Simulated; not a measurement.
**Charge state +1 of N_S in ZnS (F-43m)**

Wanted: the geometry of N_S at charge +1 in ZnS (F-43m), and the states that it brings. We take a cell of 54 host atoms with 1 S taken out and 1 N put in.

Program: an electronic-structure code. Level of theory: plane-wave PAW DFT, r2SCAN; relaxation and single points of a defect supercell at fixed charge in a uniform background. Results are calculated unless marked as measured.

## Step 1: Set-up

The cell holds 54 atoms: 27 Zn, 26 S and 1 N. Cell: a = 11.435 Å, b = 11.435 Å, c = 11.435 Å, α = 60.0°, β = 60.0°, γ = 60.0°. It derives from ZnS (space group F-43m). Nearest the centre at fractional (0.250, 0.583, 0.583): N10 at 0.00 Å, Zn35 at 2.33 Å, Zn17 at 2.33 Å, Zn29 at 2.33 Å, Zn33 at 2.33 Å, S16 at 3.81 Å, S12 at 3.81 Å, S52 at 3.81 Å. The cell carries charge +1.

Known beforehand: the electronic dielectric constant, 6.09, and the static one, 9.21, computed on the host (DFPT, PBEsol, on the r2SCAN cell), and a cell off the functional's own equilibrium shifts the ionic part.

The cell's shortest repeat is 11.4 Å.

## Step 2: Geometry, r2SCAN

Each atom starts 0.05 Å or so off its site in a random direction: a symmetric start keeps its symmetry, and would miss off-centre moves and Jahn–Teller distortions. Forces are taken at one point at (¼, ¼, ¼). The cell holds 1 electron fewer than the neutral one, with a uniform background that keeps it neutral on the whole.

A first try with fixed occupations did not converge (178 cycles in all, 5.8 min). This run has a Fermi–Dirac width of 0.01 eV.

qp1.relax_smeared/input.yaml reads:

```yaml
crystal:
  lattice:
    - [0.0, 8.08548368, 8.08548368]
    - [8.08548368, 0.0, 8.08548368]
    - [8.08548368, 8.08548368, 0.0]
  atoms:
    - { symbol: Zn, position: [0.0, 0.0, 0.0] }
    - { symbol: S, position: [0.25, 0.25, 0.25] }
    - { symbol: Zn, position: [0.0, 0.0, 0.33333333] }
    - { symbol: S, position: [0.25, 0.25, 0.58333333] }
    - { symbol: Zn, position: [0.0, 0.0, 0.66666667] }
    - { symbol: S, position: [0.25, 0.25, 0.91666667] }
    - { symbol: Zn, position: [0.0, 0.33333333, 0.0] }
    - { symbol: S, position: [0.25, 0.58333333, 0.25] }
    - { symbol: Zn, position: [0.0, 0.33333333, 0.33333333] }
    - { symbol: "N", position: [0.25, 0.58333333, 0.58333333] }
    - { symbol: Zn, position: [0.0, 0.33333333, 0.66666667] }
    - { symbol: S, position: [0.25, 0.58333333, 0.91666667] }
    - { symbol: Zn, position: [0.0, 0.66666667, 0.0] }
    - { symbol: S, position: [0.25, 0.91666667, 0.25] }
    - { symbol: Zn, position: [0.0, 0.66666667, 0.33333333] }
    - { symbol: S, position: [0.25, 0.91666667, 0.58333333] }
    - { symbol: Zn, position: [0.0, 0.66666667, 0.66666667] }
    - { symbol: S, position: [0.25, 0.91666667, 0.91666667] }
    - { symbol: Zn, position: [0.33333333, 0.0, 0.0] }
    - { symbol: S, position: [0.58333333, 0.25, 0.25] }
    - { symbol: Zn, position: [0.33333333, 0.0, 0.33333333] }
    - { symbol: S, position: [0.58333333, 0.25, 0.58333333] }
    - { symbol: Zn, position: [0.33333333, 0.0, 0.66666667] }
    - { symbol: S, position: [0.58333333, 0.25, 0.91666667] }
    - { symbol: Zn, position: [0.33333333, 0.33333333, 0.0] }
    - { symbol: S, position: [0.58333333, 0.58333333, 0.25] }
    - { symbol: Zn, position: [0.33333333, 0.33333333, 0.33333333] }
    - { symbol: S, position: [0.58333333, 0.58333333, 0.58333333] }
    - { symbol: Zn, position: [0.33333333, 0.33333333, 0.66666667] }
    - { symbol: S, position: [0.58333333, 0.58333333, 0.91666667] }
    - { symbol: Zn, position: [0.33333333, 0.66666667, 0.0] }
    - { symbol: S, position: [0.58333333, 0.91666667, 0.25] }
    - { symbol: Zn, position: [0.33333333, 0.66666667, 0.33333333] }
    - { symbol: S, position: [0.58333333, 0.91666667, 0.58333333] }
    - { symbol: Zn, position: [0.33333333, 0.66666667, 0.66666667] }
    - { symbol: S, position: [0.58333333, 0.91666667, 0.91666667] }
    - { symbol: Zn, position: [0.66666667, 0.0, 0.0] }
    - { symbol: S, position: [0.91666667, 0.25, 0.25] }
    - { symbol: Zn, position: [0.66666667, 0.0, 0.33333333] }
    - { symbol: S, position: [0.91666667, 0.25, 0.58333333] }
    - { symbol: Zn, position: [0.66666667, 0.0, 0.66666667] }
    - { symbol: S, position: [0.91666667, 0.25, 0.91666667] }
    - { symbol: Zn, position: [0.66666667, 0.33333333, 0.0] }
    - { symbol: S, position: [0.91666667, 0.58333333, 0.25] }
    - { symbol: Zn, position: [0.66666667, 0.33333333, 0.33333333] }
    - { symbol: S, position: [0.91666667, 0.58333333, 0.58333333] }
    - { symbol: Zn, position: [0.66666667, 0.33333333, 0.66666667] }
    - { symbol: S, position: [0.91666667, 0.58333333, 0.91666667] }
    - { symbol: Zn, position: [0.66666667, 0.66666667, 0.0] }
    - { symbol: S, position: [0.91666667, 0.91666667, 0.25] }
    - { symbol: Zn, position: [0.66666667, 0.66666667, 0.33333333] }
    - { symbol: S, position: [0.91666667, 0.91666667, 0.58333333] }
    - { symbol: Zn, position: [0.66666667, 0.66666667, 0.66666667] }
    - { symbol: S, position: [0.91666667, 0.91666667, 0.91666667] }
  host:
    repeats: [3, 3, 3]
    atoms:
      - { symbol: Zn, position: [0.0, 0.0, 0.0] }
      - { symbol: S, position: [0.75, 0.75, 0.75] }
total_charge: 1
basis:
  ecutwfc: 500
  xc_grid: 2
hamiltonian:
  xc: r2scan
  pseudopotentials: { kind: paw, paw: { folder: soft_1 } }
kpoints:
  mp_grid: { grid: [1, 1, 1], shift: [0.25, 0.25, 0.25] }
scf:
  occupations: { method: fermi_dirac, width: 0.01 }
  max_iter: 60
output:
  forces: true
  charged_corrections:
    epsilon: 6.09
    static_epsilon: 9.21
    defect_position: [0.25, 0.583333, 0.583333]
relax:
  f_tol: 0.02
  max_steps: 80
  random_displacement: { amplitude: 0.05, seed: 1386 }
checkpoint:
  write: "../qp1.relax_smeared.run"
  compress: false
  write_wavefunctions: true
  write_every: 100000
```

Launch:

```console
> dft run input.yaml --threads 4 --pin off --max-ram 15073MiB --backend cpu --events-out ev --progress --plain --runs-dir out
```

Numbers of over 12 decimals in the logs are rounded to 6 here.

The log of the run:

```text
[... repeated set-up lines and file paths are left out, and long positions are rounded to six places ...]
Engine: dft, aarch64-unknown-linux-gnu
Pseudopotentials: kind: paw
Pseudopotential: Zn, paw, valence charge 12, recommended cutoff 500 eV (meta_gga), soft_1/Zn.paw
Pseudopotential: S, paw, valence charge 6, recommended cutoff 500 eV (meta_gga), soft_1/S.paw
Pseudopotential: N, paw, valence charge 5, recommended cutoff 500 eV (meta_gga), soft_1/N.paw
Functional definition: r2SCAN
  parameter k0 = 0.174
  parameter k1 = 0.065
  parameter a1 = 4.9479
  exchange = r2scan_x(k0 = k0, k1 = k1, a1 = a1)
  correlation = r2scan_c
Crystal: 54 atoms, lattice volume = 1057.178 Å³
Basis set: ecut = 500 eV, 26813 PW (Γ), exchange–correlation on 180×180×180 points (8 copies of the dense FFT grid, shifted against one another)
Bands: 296, of which v1, the nominal top of the filled ones, is band 242 counted from 1 (241 counted from 0)
Symmetry: 1 space group operations
k-points: 1
Non-local potential: Zn, projectors of the file, l = 0: 2, l = 1: 2, l = 2: 3, l = 3: 1
Non-local potential: S, projectors of the file, l = 0: 2, l = 1: 2, l = 2: 1
Non-local potential: N, projectors of the file, l = 0: 2, l = 1: 2, l = 2: 1
PAW form: soft (Blöchl's): semilocal exchange-correlation on the pseudo side does not see the compensation charge
PAW frozen core: Zn, regenerated for the run's functional (the file was generated under x = pbe(κ = 0.804, μ = 0.219515), c = pbe(β = 0.066725))
PAW frozen core: S, regenerated for the run's functional (the file was generated under x = pbe(κ = 0.804, μ = 0.219515), c = pbe(β = 0.066725))
PAW frozen core: N, regenerated for the run's functional (the file was generated under x = pbe(κ = 0.804, μ = 0.219515), c = pbe(β = 0.066725))
PAW one-centre angular grid: Zn, 590 points (default); XC on 160 Gauss nodes
PAW one-centre angular grid: S, 302 points (default); XC on 160 Gauss nodes
PAW one-centre angular grid: N, 302 points (default); XC on 160 Gauss nodes
Initial density: superposition of atomic densities (chi_scale 0.1, normalization cell, long waves kept (reshape's long-wave potential 0.11 eV rms))
Initial wavefunctions: pseudopotential atomic-orbital guess
Functional: x = r2scan, c = r2scan; τ floored in thin density (d = 2e-4 eV/Å³)
SCF iter   1: F=—  HF=-113782.901182 eV  |F-HF|=—  |Δ(HF+E_count)|=         —  Δρ=6.41e-2  dr2=2.58e1  dr2_τ=4.56e-1  ethr=3.10e-3  ⟨swp⟩=6.0  Hψ=1323  notcnv=0  defer=35
preconditioner: auto → Resta (q_TF=auto, 2.395 Å⁻¹)  ε∞=5.5  [insulator: Δε(μ)=0.047 eV  Ē_g=11.851 eV  σ=0.010 eV  W_gap=0.83  n_scr=258 (ndim 8)  ℏωp=25.1 eV  f_vac=0.000  D(μ)=31.37/eV (n_scr^D=228)  ε∞_Penn≈5.5]
SCF iter   2: F=—  HF=-113780.099414 eV  |F-HF|=—  |Δ(HF+E_count)|=    2.80e0  Δρ=2.67e-2  dr2=1.16e1  dr2_τ=7.41e-1  ethr=3.10e-3  ⟨swp⟩=3.0  Hψ=588  notcnv=0  defer=49
SCF iter   3: F=—  HF=-113779.593786 eV  |F-HF|=—  |Δ(HF+E_count)|=   5.06e-1  Δρ=2.35e-2  dr2=5.98e0  dr2_τ=5.33e-1  ethr=2.39e-3  ⟨swp⟩=2.0  Hψ=562  notcnv=0  defer=49
SCF iter   4: F=—  HF=-113779.373599 eV  |F-HF|=—  |Δ(HF+E_count)|=   2.20e-1  Δρ=1.09e-2  dr2=1.04e0  dr2_τ=7.55e-2  ethr=1.23e-3  ⟨swp⟩=2.0  Hψ=562  notcnv=0  defer=49
SCF iter   5: F=—  HF=-113779.359503 eV  |F-HF|=—  |Δ(HF+E_count)|=   1.41e-2  Δρ=5.32e-3  dr2=2.84e-1  dr2_τ=2.45e-3  ethr=2.16e-4  ⟨swp⟩=3.0  Hψ=469  notcnv=0  defer=49
SCF iter   6: F=—  HF=-113779.400123 eV  |F-HF|=—  |Δ(HF+E_count)|=   4.06e-2  Δρ=6.06e-3  dr2=1.71e-1  dr2_τ=6.24e-3  ethr=5.87e-5  ⟨swp⟩=3.0  Hψ=469  notcnv=0  defer=49
SCF iter   7: F=—  HF=-113779.379529 eV  |F-HF|=—  |Δ(HF+E_count)|=   2.06e-2  Δρ=1.82e-3  dr2=2.05e-2  dr2_τ=4.33e-4  ethr=3.53e-5  ⟨swp⟩=2.0  Hψ=562  notcnv=0  defer=49
SCF iter   8: F=—  HF=-113779.383346 eV  |F-HF|=—  |Δ(HF+E_count)|=   3.82e-3  Δρ=9.94e-4  dr2=1.02e-2  dr2_τ=2.43e-4  ethr=4.23e-6  ⟨swp⟩=2.0  Hψ=468  notcnv=0  defer=49
SCF iter   9: F=—  HF=-113779.383427 eV  |F-HF|=—  |Δ(HF+E_count)|=   8.12e-5  Δρ=6.21e-4  dr2=5.58e-3  dr2_τ=1.20e-4  ethr=2.10e-6  ⟨swp⟩=3.0  Hψ=465  notcnv=0  defer=49
SCF iter  10: F=—  HF=-113779.383780 eV  |F-HF|=—  |Δ(HF+E_count)|=   3.53e-4  Δρ=4.20e-4  dr2=1.00e-3  dr2_τ=2.45e-5  ethr=1.15e-6  ⟨swp⟩=2.0  Hψ=252  notcnv=0  defer=49
SCF iter  11: F=—  HF=-113779.383814 eV  |F-HF|=—  |Δ(HF+E_count)|=   3.40e-5  Δρ=1.79e-4  dr2=6.17e-4  dr2_τ=2.06e-5  ethr=2.07e-7  ⟨swp⟩=2.0  Hψ=464  notcnv=0  defer=49
SCF iter  12: F=—  HF=-113779.383778 eV  |F-HF|=—  |Δ(HF+E_count)|=   3.55e-5  Δρ=5.40e-5  dr2=8.43e-5  dr2_τ=6.15e-7  ethr=1.28e-7  ⟨swp⟩=2.0  Hψ=345  notcnv=0  defer=49
SCF iter  13: F=—  HF=-113779.383780 eV  |F-HF|=—  |Δ(HF+E_count)|=   1.90e-6  Δρ=7.10e-5  dr2=5.54e-5  dr2_τ=5.24e-7  ethr=1.74e-8  ⟨swp⟩=2.0  Hψ=464  notcnv=0  defer=49
SCF iter  14: F=—  HF=-113779.383769 eV  |F-HF|=—  |Δ(HF+E_count)|=   1.09e-5  Δρ=2.32e-5  dr2=1.74e-5  dr2_τ=1.18e-7  ethr=1.14e-8  ⟨swp⟩=2.0  Hψ=463  notcnv=0  defer=49
SCF iter  15: F=-113779.383763 eV  HF=-113779.383769 eV  |F-HF|=5.84e-6  |Δ(HF+E_count)|=   4.43e-7  Δρ=2.73e-5  dr2=8.11e-6  dr2_τ=1.19e-7  ethr=2.07e-9  ⟨swp⟩=4.0  Hψ=939  notcnv=0
SCF 1 converged in 15 iterations: F = -113779.383763 eV  dr2 = 8.11e-6
  greatest PAW one-centre occupation: 0.985 electrons in one spin orbital (limit 2), on the Zn atom at site 16 (counted from 0), in its partial waves of l = 2
relax step   1: F+E_penalty+E_count = -113779.38376321 eV  Δ(F+E_penalty+E_count) = +0.000e0 eV  max|allowed force component| = 1.129e0 eV/Å  Δτ_max = 0.0000 Å  (15 SCF iters, dr2 threshold 1.00e-5 eV, accepted)
[... the SCF cycles and remarks between the steps are left out from here to the last step ...]
relax step   2: F+E_penalty+E_count = -113780.68467213 eV  Δ(F+E_penalty+E_count) = -1.301e0 eV  max|allowed force component| = 9.839e-1 eV/Å  Δτ_max = 0.1916 Å  (17 SCF iters, dr2 threshold 7.96e-5 eV, accepted)
relax step   3: F+E_penalty+E_count = -113781.40962370 eV  Δ(F+E_penalty+E_count) = -7.250e-1 eV  max|allowed force component| = 2.412e-1 eV/Å  Δτ_max = 0.1991 Å  (12 SCF iters, dr2 threshold 6.05e-5 eV, accepted)
relax step   4: F+E_penalty+E_count = -113781.45736753 eV  Δ(F+E_penalty+E_count) = -4.774e-2 eV  max|allowed force component| = 6.244e-2 eV/Å  Δτ_max = 0.0489 Å  (15 SCF iters, dr2 threshold 3.64e-6 eV, accepted)
relax step   5: F+E_penalty+E_count = -113781.45458852 eV  Δ(F+E_penalty+E_count) = +2.779e-3 eV  max|allowed force component| = 1.505e-1 eV/Å  Δτ_max = 0.0234 Å  (18 SCF iters, rejected (line search))
SCF iter   1: F=—  HF=-113781.450848 eV  |F-HF|=—  |Δ(HF+E_count)|=         —  Δρ=7.99e-4  dr2=4.95e-3  dr2_τ=1.53e-2  ethr=7.76e-6  ⟨swp⟩=6.0  Hψ=896  notcnv=0  defer=49
SCF iter   2: F=—  HF=-113781.460577 eV  |F-HF|=—  |Δ(HF+E_count)|=   9.73e-3  Δρ=5.19e-4  dr2=3.25e-3  dr2_τ=6.52e-5  ethr=1.02e-6  ⟨swp⟩=3.0  Hψ=592  notcnv=0  defer=49
SCF iter   3: F=—  HF=-113781.459813 eV  |F-HF|=—  |Δ(HF+E_count)|=   7.64e-4  Δρ=1.71e-4  dr2=4.33e-4  dr2_τ=3.51e-6  ethr=6.71e-7  ⟨swp⟩=2.0  Hψ=489  notcnv=0  defer=49
SCF iter   4: F=—  HF=-113781.459816 eV  |F-HF|=—  |Δ(HF+E_count)|=   2.89e-6  Δρ=1.09e-4  dr2=2.62e-4  dr2_τ=1.17e-6  ethr=8.94e-8  ⟨swp⟩=3.0  Hψ=490  notcnv=0  defer=49
SCF iter   5: F=—  HF=-113781.459815 eV  |F-HF|=—  |Δ(HF+E_count)|=   1.32e-6  Δρ=8.02e-5  dr2=1.97e-4  dr2_τ=3.82e-7  ethr=5.40e-8  ⟨swp⟩=1.0  Hψ=247  notcnv=0  defer=49
SCF iter   6: F=—  HF=-113781.459799 eV  |F-HF|=—  |Δ(HF+E_count)|=   1.56e-5  Δρ=7.76e-5  dr2=1.44e-4  dr2_τ=3.83e-7  ethr=4.07e-8  ⟨swp⟩=2.0  Hψ=252  notcnv=0  defer=49
SCF iter   7: F=—  HF=-113781.459788 eV  |F-HF|=—  |Δ(HF+E_count)|=   1.15e-5  Δρ=4.05e-5  dr2=3.92e-5  dr2_τ=2.32e-7  ethr=2.99e-8  ⟨swp⟩=2.0  Hψ=412  notcnv=0  defer=49
SCF iter   8: F=—  HF=-113781.460431 eV  |F-HF|=—  |Δ(HF+E_count)|=   6.44e-4  Δρ=2.70e-5  dr2=1.42e-5  dr2_τ=9.99e-8  ethr=8.11e-9  ⟨swp⟩=2.0  Hψ=403  notcnv=0  defer=49
SCF iter   9: F=—  HF=-113781.460433 eV  |F-HF|=—  |Δ(HF+E_count)|=   1.18e-6  Δρ=2.26e-5  dr2=9.20e-6  dr2_τ=4.34e-8  ethr=2.94e-9  ⟨swp⟩=2.0  Hψ=486  notcnv=0  defer=49
SCF iter  10: F=—  HF=-113781.460432 eV  |F-HF|=—  |Δ(HF+E_count)|=   6.78e-7  Δρ=1.77e-5  dr2=5.88e-6  dr2_τ=3.10e-8  ethr=1.90e-9  ⟨swp⟩=1.0  Hψ=247  notcnv=0  defer=49
SCF iter  11: F=—  HF=-113781.460431 eV  |F-HF|=—  |Δ(HF+E_count)|=   4.92e-7  Δρ=1.26e-5  dr2=2.50e-6  dr2_τ=1.90e-8  ethr=1.22e-9  ⟨swp⟩=2.0  Hψ=273  notcnv=0  defer=49
SCF iter  12: F=—  HF=-113781.460431 eV  |F-HF|=—  |Δ(HF+E_count)|=   2.55e-7  Δρ=8.46e-6  dr2=1.07e-6  dr2_τ=5.81e-9  ethr=5.17e-10  ⟨swp⟩=2.0  Hψ=490  notcnv=0  defer=49
SCF iter  13: F=—  HF=-113781.460431 eV  |F-HF|=—  |Δ(HF+E_count)|=   6.13e-8  Δρ=6.63e-6  dr2=7.10e-7  dr2_τ=3.63e-9  ethr=2.21e-10  ⟨swp⟩=1.0  Hψ=247  notcnv=0  defer=49
SCF iter  14: F=—  HF=-113781.460431 eV  |F-HF|=—  |Δ(HF+E_count)|=   6.74e-8  Δρ=4.92e-6  dr2=3.54e-7  dr2_τ=2.19e-9  ethr=1.47e-10  ⟨swp⟩=2.0  Hψ=490  notcnv=0  defer=49
SCF iter  15: F=-113781.460431 eV  HF=-113781.460431 eV  |F-HF|=6.77e-8  |Δ(HF+E_count)|=   6.76e-8  Δρ=1.95e-6  dr2=8.26e-8  dr2_τ=5.10e-10  ethr=2.07e-11  ⟨swp⟩=3.0  Hψ=1034  notcnv=0
SCF 6 converged in 15 iterations: F = -113781.460431 eV  dr2 = 8.26e-8
relax step   6: F+E_penalty+E_count = -113781.46043090 eV  Δ(F+E_penalty+E_count) = -3.063e-3 eV  max|allowed force component| = 6.712e-3 eV/Å  Δτ_max = 0.0099 Å  (15 SCF iters, accepted)
NSCF: frozen V_eff on 1 k-points
the band table was solved once a step of the walk had ended and its energy, with any forces and stress, was formed, with the checks that follow a solve (1245 applications of the Hamiltonian). They found nothing against the state; [...]
iter 1 solved again at ethr=1.70e-11 eV; its pass at ethr=3.10e-3 eV (dr2=8.23e-8 eV) is discarded
SCF iter   1: F=—  HF=-113781.460431 eV  |F-HF|=—  |Δ(HF+E_count)|=         —  Δρ=1.95e-6  dr2=8.27e-8  dr2_τ=5.12e-10  ethr=1.70e-11  ⟨swp⟩=1.0  Hψ=824  notcnv=0
SCF iter   2: F=-113781.460431 eV  HF=-113781.460431 eV  |F-HF|=6.69e-8  |Δ(HF+E_count)|=   5.21e-9  Δρ=1.86e-6  dr2=7.03e-8  dr2_τ=2.96e-10  ethr=1.70e-11  ⟨swp⟩=4.0  Hψ=942  notcnv=0
SCF 7 converged in 2 iterations: F = -113781.460431 eV  dr2 = 7.03e-8
NSCF: frozen V_eff on 1 k-points
the band table was solved once a step of the walk had ended and its energy, with any forces and stress, was formed, with the checks that follow a solve (913 applications of the Hamiltonian). They found nothing against the state; [...]
SCF converged after 2 iterations
Free energy (F): -113781.460431 eV
Harris-Foulkes:  -113781.460431 eV  (|F-HF|=6.69e-8)
Internal energy: -113781.432706 eV  (E = F + TS)
E sigma→0 (E₀):  -113781.446568 eV
Entropy (-TS):   -0.027725 eV (-0.513 meV/atom)
Fermi energy:    5.441679 eV
--- Per-component energies (eV) ---
  E_band       = -94.950850
  E_kinetic    = 6795.301585
  E_local      = -61657.818109  (includes V_loc(G=0)·N_el)
  E_nonlocal   = 23233.144127
  E_hartree    = 23583.337434
  E_xc         = -4113.344967
  E_vxc        = -3761.487945  (∫ρ·V_xc dr)
  E_paw        = -67907.044918  (= ΣΔE_a)
  E_vpaw       = -12054.243654  (= ΣTr[D̂ρ^β])
  E_aug_tail   = 0.001868  (compensation charges beyond the density's cutoff)
  E_vtau       = 183.471592  (kinetic-family band-sum trace: ∫τ·v_τ [+ j·A + Jᵃ·Aᵃ] dr)
  E_ewald      = -33707.195571
  E_core_change = -7.814155  (= ΣΔE_core)
  E_smearing   = -0.027725  (= −TS)
  E_closure    = -0.000000  (closes the sum)
  E_deformation_potential = 11.800232  (in the stress; not in F)
  Σ components = -113781.460431   (vs F -113781.460431, Δ=0.00e0)
--- Forces (eV/Å), atoms counted from 1 ---
  atom   1  Zn    -0.00129509     0.00052903    -0.00087719
  atom   2  S     -0.00362749     0.00364540    -0.00084370
  [... 7 atoms left out ...]
  atom  10  N      0.00470814     0.00274330     0.00673444
  [... 1 atom left out ...]
  atom  12  S      0.00022061     0.00296653     0.00152465
  [... 3 atoms left out ...]
  atom  16  S      0.00218561    -0.00156088     0.00109074
  atom  17  Zn     0.00206554    -0.00275258    -0.00391627
  [... 10 atoms left out ...]
  atom  28  S      0.00178953     0.00184697     0.00274989
  atom  29  Zn    -0.00424263     0.00398799     0.00138194
  [... 3 atoms left out ...]
  atom  33  Zn    -0.00356316    -0.00008363     0.00233497
  [... 1 atom left out ...]
  atom  35  Zn    -0.00532883    -0.00135397    -0.00196975
  [... 12 atoms left out ...]
  atom  48  S      0.00460903    -0.00420529    -0.00277874
  [... 3 atoms left out ...]
  atom  52  S      0.00313407    -0.00518376    -0.00265942
  [... 2 atoms left out ...]
  max |Σ_I F_I| component: 3.76e-4 eV/Å
--- Charged-cell corrections in eV (Makov–Payne, q = +1.000 e, ε = 9.210) ---
  F (periodic)     = -113781.460431  (uncorrected; the corrections below are reported, never added to it)
  E_corr1          = +0.221642  (monopole, q²α_M/2εL)
  F Makov-Payne    = -113781.238789  (F + E_corr1; no measured alignment; for a localised charge, not one spread in a band: unchecked)
  no potential alignment in this run, which stands beside a crystal: run the host's input off dft write-host-input, and read the two finished runs by dft place-levels (neither reads a slab, a wire or a sheet, whose cell leaves a vacuum)
--- Band table (eV) ---
  k-point 0: bands = ["-8.4784", "-8.0824", "-7.7416", "-7.5641", [... 288 left out ...] "12.6184", "12.6186", "12.8533", "12.8573"]
--- Relaxed structure (6 steps of the walk, 5 accepted, 0 SCFs on fresh bases) ---
  F+E_penalty+E_count = -113781.46043090 eV   max|allowed force component| = 6.712e-3 eV/Å
  atoms:
    - { symbol: Zn, position: [-0.000345, 0.000255, -0.000662] }
    - { symbol: S, position: [0.250405, 0.250573, 0.249617] }
    [... 7 atoms left out ...]
    - { symbol: N, position: [0.250445, 0.584016, 0.583168] }
    [... 1 atom left out ...]
    - { symbol: S, position: [0.251431, 0.585038, 0.911130] }
    [... 3 atoms left out ...]
    - { symbol: S, position: [0.251461, 0.912007, 0.584127] }
    - { symbol: Zn, position: [0.038662, 0.653577, 0.652633] }
    [... 10 atoms left out ...]
    - { symbol: S, position: [0.578386, 0.585047, 0.584100] }
    - { symbol: Zn, position: [0.319778, 0.372246, 0.652702] }
    [... 3 atoms left out ...]
    - { symbol: Zn, position: [0.319860, 0.653569, 0.371381] }
    [... 1 atom left out ...]
    - { symbol: Zn, position: [0.320311, 0.654052, 0.653163] }
    [... 12 atoms left out ...]
    - { symbol: S, position: [0.920541, 0.584791, 0.910863] }
    [... 3 atoms left out ...]
    - { symbol: S, position: [0.920506, 0.911772, 0.583929] }
    [... 2 atoms left out ...]
```

Wall time 4.8 min (4 threads of Arm Neoverse V2, shared host); peak memory 2.9 GiB.

Step by step:

```csv
step,energy less that of the first step (eV),largest force component (eV/Å)
1,0.0000,1.1288
2,-1.3009,0.9839
3,-2.0259,0.2412
4,-2.0736,0.0624
5,-2.0708,0.1505
6,-2.0767,0.0067
```

Relaxation step 5 was tried and not accepted.

The atoms that moved most (Å, from the sites as typed, ahead of the random displacement, the mean shift of all atoms taken out):

```csv
atom,dx,dy,dz,length
Zn35,-0.210,-0.211,-0.211,0.365
Zn33,0.203,0.202,-0.219,0.361
Zn29,0.203,-0.219,0.201,0.360
Zn17,-0.218,0.203,0.203,0.360
S46,0.024,0.043,0.043,0.066
S8,0.042,0.043,0.024,0.065
S4,0.042,0.024,0.043,0.065
S22,0.039,-0.034,-0.013,0.053
```

The largest force component ends at 0.0067 eV/Å, within the tolerance of 0.02 eV/Å. The energy fell by 2.08 eV, counted from the randomly displaced start.

Neighbours of N10 at the end:

```csv
atom,distance (Å)
Zn35,1.960
Zn29,1.977
Zn17,1.977
Zn33,1.977
S46,3.758
S4,3.759
S8,3.759
S48,3.760
S22,3.760
S6,3.760
S52,3.760
S26,3.761
S14,3.761
S28,3.761
S12,3.762
S16,3.762
```

(Continued in part 2 of 2.)

[Logs are printed without paths, hosts, clocks, repeated set-up lines and the standing remarks that a program may print on its own settings, such as how far it seeks lower states.]

[Hosts, paths, dates, database ids (printed as entryN), source tags and the programs' standing remarks are cut or masked in the printed files.]

[A defect's name tells the site on which it was built; relaxed atoms can leave that site.]

[For some hosts the program warned that the k-mesh of the response run may be too coarse for force constants and the static dielectric constant; such warnings are not shown here.]
